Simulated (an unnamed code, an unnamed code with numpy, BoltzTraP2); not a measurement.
## What limits the mobility in BeSe

Aim: how strongly do carriers in BeSe couple to the lattice, and what mobility can be expected? The cell was relaxed beforehand at this level; its volume lies 0.7 % over that of the starting entry.

Calculated with the unnamed code; DFT LDA, scalar-relativistic, plane waves, PAW.

This is a report of a sequence of runs, with most program output left out.

The database entry behind the starting cell differs from later determinations by our own check (about 1.3 % short), so it need not match the best structure at ambient conditions.

### Step 1. The starting structure

Symmetry: F-43m, No. 216, cubic system. Conventional cell: a = 5.081 Å, b = 5.081 Å, c = 5.081 Å, α = 90.00°, β = 90.00°, γ = 90.00°. Nearest to Be lie 4 Se at 2.20 Å. Nearest to Se lie 4 Be at 2.20 Å. Farther neighbours and most contacts between anions are not listed.

### Step 2. Tight relaxation

The runs that follow take small differences, which need a base closer to rest than an ordinary relaxation gives.

input.yaml

```yaml
crystal:
  lattice:
    - [0.0, 2.5407322963, 2.5407322963]
    - [2.5407322963, 0.0, 2.5407322963]
    - [2.5407322963, 2.5407322963, 0.0]
  atoms:
    - { symbol: Be, position: [0.0, 0.0, 0.0] }
    - { symbol: Se, position: [0.75, 0.75, 0.75] }
kpoints:
  mp_grid: { grid: [10, 10, 10] }
hamiltonian:
  xc: lda
scf:
  occupations: { method: fixed }
output:
  forces: true
  stress: true
  eigenvalues: true
relax:
  adjacent_minimum: "off"
  f_tol: 0.001
  max_steps: 60
  cell: { stress_tol: 0.01 }
```

Started as:

```console
$ dft run input.yaml --threads 2 --pin off --max-ram 5120MiB --backend cpu --events-out ev --progress --plain --runs-dir out
```

Elapsed: 2.5 s, on 2 threads of Arm Neoverse V2, shared host; peak memory 0.3 GiB; 4.6 s of CPU time.

Little changed from the start: no atom moved by 0.005 Å and no cell edge by 0.1 %.

Numbers from this step:

```
free energy                         : -5473.1365 eV
pressure                            : 0.001136 GPa
energy per atom                     : -2736.5682 eV
volume per atom                     : 16.40 Å³
VBM k                               : 0, 0, 0
CBM k                               : 0, -0.5, -0.5
gap on the ground-state mesh        : 2.402 eV
direct gap on the ground-state mesh : 4.434 eV
```

### Step 3. Curvature at the band edges

Central differences along 13 directions give the curvature at each extremum. Two step lengths are used, which the caption names.

input.yaml, the sections that differ from step 2:

```yaml
scf:
  occupations: { method: gaussian, width: 0.01 }
  n_extra_bands: 8
output:
  eigenvalues: true
  eigenstates:
    kpoints:
      - [0.0, -0.5, -0.5]
      - [0.0, -0.496765039, -0.496765039]
      - [0.003234961, -0.5, -0.496765039]
      - [0.003234961, -0.496765039, -0.5]
      - [0.002287463, -0.497712537, -0.495425075]
      - [-0.002287463, -0.497712537, -0.5]
      - [0.002287463, -0.495425075, -0.497712537]
      - [-0.002287463, -0.5, -0.497712537]
      [... 98 more points cut here ...]
checkpoint:
  read: start.run
  write: ck
  compress: false
  write_wavefunctions: false
  write_every: 100000
# crystal, kpoints, hamiltonian: as in step 2
# relax: removed
```

The job ended after 2.8 s (2 threads; peak memory 0.29 GiB).

This step gave:

- gap: 2.402 eV
- least direct gap at the extrema: 4.434 eV

Principal masses from central differences at 0.008 and 0.03 1/Å; none where several bands meet, where no mass tensor could be fitted or where the gap at the point is too small for a parabola. Band extrema:

```csv
band,point,k1,k2,k3,valleys in the zone,degeneracy,E - E_VBM (eV),direct gap there (eV),m1 (m_e),m2 (m_e),m3 (m_e),DOS mass of one valley (m_e),conductivity mass (m_e),non-parabolicity (1/eV)
conduction,X,0,-0.5,-0.5,3,1,2.402,5.199,0.258,0.258,0.833,0.381,0.335,-
valence,Γ,0,0,0,1,3,0,4.434,-,-,-,-,-,-
```

The refined gap is 2.402 eV, within a few meV of the value on the ground-state mesh. The valence top is threefold here, which spin–orbit coupling would split.

### Step 4. Deformation potentials

Levels of different cells share no zero. Differences between bands need none; single edges are taken against the potential at the nuclei and a deep semicore band.

This step: DFT LDA, scalar-relativistic, plane waves, PAW (unnamed code with numpy post-processing).

This step gave:

```yaml
bulk_modulus: 84 GPa
conduction_volume_potential: 0.509 eV, from the deepest semicore band
valence_volume_potential: -1.678 eV, from the deepest semicore band
c11: 138.4 GPa
c12: 56.8 GPa
c44: 70.9 GPa
shear_deformation_potential_b: -1.868 eV (Bir-Pikus, valence band at Γ)
shear_deformation_potential_d: -4.808 eV (Bir-Pikus, valence band at Γ)
u_of_the_x_valleys: 7.206 eV, Herring-Vogt Xi_u of that conduction valley
volume_deformation_potential_of_the_gap: 2.186 eV, dE_gap/dlnV
pressure_coefficient_of_the_gap: -26 meV/GPa
```

Central differences at +-0.005; hydro per unit volume strain; trig: xy = yz = xz; mean over a degenerate set; potential at the nuclei: smooth potential under a Gaussian of 0.2 Å, mean over atoms; neither reference gives absolute potentials. Deformation, by row:

```csv
strain,band,point,kx (Å⁻¹),ky (Å⁻¹),kz (Å⁻¹),"dE/d(strain), from the electrostatic potential at the nuclei (eV)",the same from the deepest semicore band (eV),lowest branch less the mean (eV),highest branch less the mean (eV)
hydro,conduction,X,-1.236,0,0,2.357,0.509,-,-
hydro,valence,Γ,0,0,0,0.17,-1.678,0,0
zz,conduction,X,-1.236,0,0,-0.045,-1.894,-,-
zz,conduction,X,0,0,-1.236,7.161,5.312,-,-
zz,valence,Γ,0,0,0,0.171,-1.678,-3.736,1.868
trig,conduction,X,-1.236,0,0,0.017,0.042,-,-
trig,valence,Γ,0,0,0,0.007,0.031,-16.65,8.327
```

One per cent more volume, by uniform scaling, moves the gap of 2.40 eV by +22 meV.

### Step 5. Zone-centre phonons and dielectric response

Polar scattering is set by the two dielectric constants and the longitudinal optical modes, which linear response at the zone centre gives.

This step: DFT LDA, scalar-relativistic, plane waves, PAW (unnamed code).

input.yaml, the sections that differ from step 3:

```yaml
scf:
  occupations: { method: fixed }
output:
  eigenvalues: true
phonons:
  method: dfpt
  dielectric: true
  rigid_motions: translations
# crystal, kpoints, hamiltonian: as in step 3
# checkpoint: removed
```

It took 33 s on 2 threads; peak memory 0.53 GiB.

This step gave:

| Item | Value |
| --- | --- |
| CBM k | -0.5, 0, -0.5 |
| Γ frequencies | 0, 0, 0, 522.0, 522.0, 522.0 cm⁻¹ (negative: imaginary), no LO-TO term |
| point group | -43m |

ε∞:

```
6.12 0.00 0.00
0.00 6.12 0.00
0.00 0.00 6.12
```

ε₀ (ions relaxed, fixed cell):

```
7.61 0.00 0.00
0.00 7.61 0.00
0.00 0.00 7.61
```

Born charge (rows field, columns displacement) (e), principal values of the symmetric part by kind of site:

```csv
atom,atoms with these values,low,middle,high,mean
Be1,1,1.48,1.48,1.48,1.48
Se2,1,-1.48,-1.48,-1.48,-1.48
```

In full for Se2:

```
-1.48  0.00  0.00
 0.00 -1.48  0.00
 0.00  0.00 -1.48
```

Transverse modes. Infrared lines, with heights relative to the strongest:

```csv
position (cm⁻¹),label,"IR intensity ((D/A)^2/amu), degenerate modes summed, relative"
522,T2,100
```

No LO-TO term; unit eigenvectors of the mass-weighted matrix. Modes at Γ, with each element's share of the kinetic energy:

```csv
mode,frequency (cm⁻¹),symmetry,Be %,Se %
1,0.0,T2,10,90
2,0.0,T2,10,90
3,0.0,T2,10,90
4,522.0,T2,90,10
5,522.0,T2,90,10
6,522.0,T2,90,10
```

Displacements in mode 5 (522.0 cm⁻¹), the largest set to 1:
```
Be1  0.00  1.00  0.00
Se2  0.00 -0.11  0.00
```

The ions raise the dielectric constant from 6.12 to 7.61, as means over the axes. At Γ itself the modes leave out the LO-TO term; with it the longitudinal polar modes lie above their transverse partners.

### Step 6. Models fed with these numbers

The masses and dielectric data now enter closed formulas: Feynman's polaron for polar coupling, and, with the potentials and the stiffness, relaxation times for acoustic, polar and impurity scattering.

This step: DFT LDA, scalar-relativistic, plane waves, PAW (unnamed code with numpy post-processing).

This step gave:

| Quantity | Value |
| --- | --- |
| electron hydrogenic level | 78.5 meV, effective-mass donor or acceptor, conductivity mass and static constant |
| electron bohr radius | 12 Å |
| hole hydrogenic level | 116 meV, effective-mass donor or acceptor, conductivity mass and static constant |
| hole bohr radius | 8.14 Å |
| Fröhlich estimate of the gap shift | -48 meV, zero-point, weak-coupling estimate |
| Wannier exciton binding | 72.6, 46.9 meV, with eps_inf and with eps_static |

Parabolic valleys; elastic rates added, polar scattering with in-scattering (Rode's ladder). Holes at 300 K, model:

```csv
n = N_ionised (cm^-3),mobility (cm²/Vs),|S| (uV/K),conductivity (S/cm),power factor (uW/cm K²)
1.00e15,591,1104,0.0947,0.115
1.00e16,548,909,0.878,0.726
1.00e17,395,722,6.33,3.3
1.00e18,182,543,29.2,8.63
1.00e19,86.4,359,138,17.8
1.00e20,69.8,161,1120,29
```

Isotropic Froehlich model, one effective LO mode; binding, v, w, mass and radius near 0 K, while the mobility takes v and w at 300 K. Polarons, by row:

```csv
carrier,Froehlich alpha,alpha hw (meV),Feynman binding energy (meV),v,w,model mass v²/w² (band masses),radius (Å),Hellwarth mobility at 300 K (cm²/Vs)
electron,0.273,19.7,19.8,2.97,2.91,1.04,57.9,558
hole,0.392,28.3,28.6,2.99,2.9,1.06,33.5,256
```

300 K, model. Table of mobility, hole, mobility by carriers:

```csv
carriers (cm^-3),"mobility, hole, mobility (cm²/Vs)"
1.0e15,591
1.0e16,548
1.0e17,395
1.0e18,182
1.0e19,86.4
1.0e20,69.8
```

Models at n = N_ionised = 1e16 cm^-3; no intervalley or optical deformation scattering. The electron mobility, Hellwarth polaron by temperature:

```csv
temperature (K),"electron mobility, Hellwarth polaron (cm²/Vs)"
100,60000
150,5300
200,1670
300,558
400,328
500,239
700,165
```

Models at n = N_ionised = 1e16 cm^-3; no intervalley or optical deformation scattering. Table of hole mobility by temperature; values in cm²/Vs:

```csv
temperature (K),Hellwarth polaron,acoustic,polar optical,impurity,total
100,27600,52800,2.1e5,5930,4490
150,2430,28700,12900,9550,3590
200,766,18700,3040,13500,1820
300,256,10200,645,22300,548
400,151,6600,280,32000,257
500,110,4720,168,42500,158
700,75.9,2850,95.1,65400,91.1
```

Formulas: α = (e²/4πε₀ħ)(1/ε∞ − 1/ε₀)√(m/2ħω) with the density-of-states mass of one valley; Feynman's variational v and w at temperature (Ōsaka), with Hellwarth's mobility on the conductivity mass; acoustic rate ∝ D² kT g(E)/C; Brooks–Herring impurities; elastic rates added at each energy, and the polar term solved with its in-scattering on Rode's ladder of energies E ± ħω; hydrogenic level 13.6 eV · m/ε₀² on the conductivity mass. The relaxation-time rows were computed again from the same inputs, since a first pass had left out the in-scattering and read low.

The models took:

| Quantity | Value |
| --- | --- |
| masses from | DFT LDA, scalar-relativistic, plane waves, PAW  |
| coupling from | DFT LDA, scalar-relativistic, plane waves, PAW  |
| ε∞ | 6.116  |
| ε static | 7.614  |
| LO energy | 72.21 meV, effective (Hellwarth-Biaggio B) |
| longitudinal modulus | 162.4 GPa |
| potential reference | deepest semicore band  |
| electron DOS mass | 0.381 m_e, one valley and band |
| electron conductivity mass | 0.335 m_e |
| electron valleys or bands | 3  |
| hole DOS mass | 0.788 m_e, one valley and band |
| hole conductivity mass | 0.495 m_e |
| hole valleys or bands | 3  |
| hole deformation potential | 1.68 eV (0.5 at least) |

### Step 7. Summary of results

```
electron polaron                       : α = 0.273, binding 19.8 meV, Hellwarth mobility (polar modes) 558 cm²/Vs at 300 K
hole polaron                           : α = 0.392, binding 28.6 meV, Hellwarth mobility (polar modes) 256 cm²/Vs at 300 K
hole mobility, model, 300 K, 1e17 cm⁻³ : 395 cm²/Vs
electron hydrogenic level              : 78.5 meV, effective-mass donor or acceptor, conductivity mass and static constant
electron bohr radius                   : 12 Å
hole hydrogenic level                  : 116 meV, effective-mass donor or acceptor, conductivity mass and static constant
hole bohr radius                       : 8.14 Å
Fröhlich estimate of the gap shift     : -48 meV, zero-point, weak-coupling estimate
Wannier exciton binding                : 72.6, 46.9 meV, with eps_inf and with eps_static
```

What this shows: The relaxation-time mobilities include in-scattering, computed again from the inputs after a first pass without it. Both carriers couple weakly to the polar modes (α under 1), and a band picture holds. No relaxation-time mobility is given for the electron: the model takes no shear part into its acoustic potential for this edge. The continuum model cannot tell whether a carrier traps itself on a few atoms, as holes do in many halides and oxides. Two models stand side by side: the polaron model dresses the carrier and counts polar modes alone, while the relaxation-time model keeps the bare mass and adds acoustic and impurity scattering, so their mobilities need not agree. Hellwarth's formula also reads low where kT is well under the phonon energy, by about 3kT/2ħω. For holes at 300 K and 1e16 cm⁻³ the polar optical scattering limits the model's mobility. These are closed-form models on parabolic, isotropic bands, good for trends. They leave out intervalley, optical deformation and piezoelectric scattering, so where polar coupling is weak the mobilities can be several times too high, for holes up to ten times. Semilocal functionals usually give gaps that are too small, and light masses that are too light along with them. Spin–orbit coupling is left out, which can shift and split bands of the heavier elements.

[Launcher and loader lines and one remark on files are left out of these logs.]

[Logs are printed without paths, hosts, clocks, repeated set-up lines and the standing remarks that a program may print on its own settings, such as how far it seeks lower states.]

[Hosts, paths, dates, database ids (printed as entryN), source tags and the programs' standing remarks are cut or masked in the printed files.]
